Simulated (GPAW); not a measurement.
Records of electronic-structure calculations.

```
! title: Monolayer T-MgBr2: surface electronic structure
! method: DFT, PBEsol, PAW datasets of GPAW, plane waves, scalar-relativistic
! program: GPAW 26.7.0
! settings of one run: cutoff 420 eV, 12×12×1 k-mesh, Fermi-Dirac occupations, smearing width 0.02 eV, gpaw pw, DOS method Gaussian, spectral half width 0.15 eV, supercell matrix ([1, 0, 0], [0, 1, 0], [0, 0, 1]), primitive lattice ([3.81, 0.0, 0.0], [-1.905, 3.299557, 0.0], [0.0, 0.0, 18.13]) Å, weights of the smooth orbitals' Fourier coefficients, renormalised
! cost: 2 runs, 69 s in all on 4 MPI ranks of Intel Xeon Platinum 8488C (Sapphire Rapids), shared host (the runs of this entry)
! notes: The affinity uses the Kohn–Sham gap, which is too small, so the true affinity is lower and the true ionisation potential usually higher.
! ionisation potential: 7.34 eV
! electron affinity (Kohn–Sham): 2.51 eV
CELL_PARAMETERS angstrom
3.81000 0.00000 0.00000
-1.90500 3.29956 0.00000
0.00000 0.00000 18.13000
ATOMIC_POSITIONS crystal
Br 0.33333 0.66667 0.58322
Mg 0.00000 0.00000 0.50000
Br 0.66667 0.33333 0.41678
```

[Logs are printed without paths, hosts, clocks, repeated set-up lines and the standing remarks that a program may print on its own settings, such as how far it seeks lower states.]

[Hosts, paths, dates, database ids (printed as entryN), source tags and the programs' standing remarks are cut or masked in the printed files.]

[Maps of the electrostatic potential energy from the unnamed code leave out the sawtooth potential of an applied field or a dipole correction, so their vacuum need not be flat; work functions include it.]
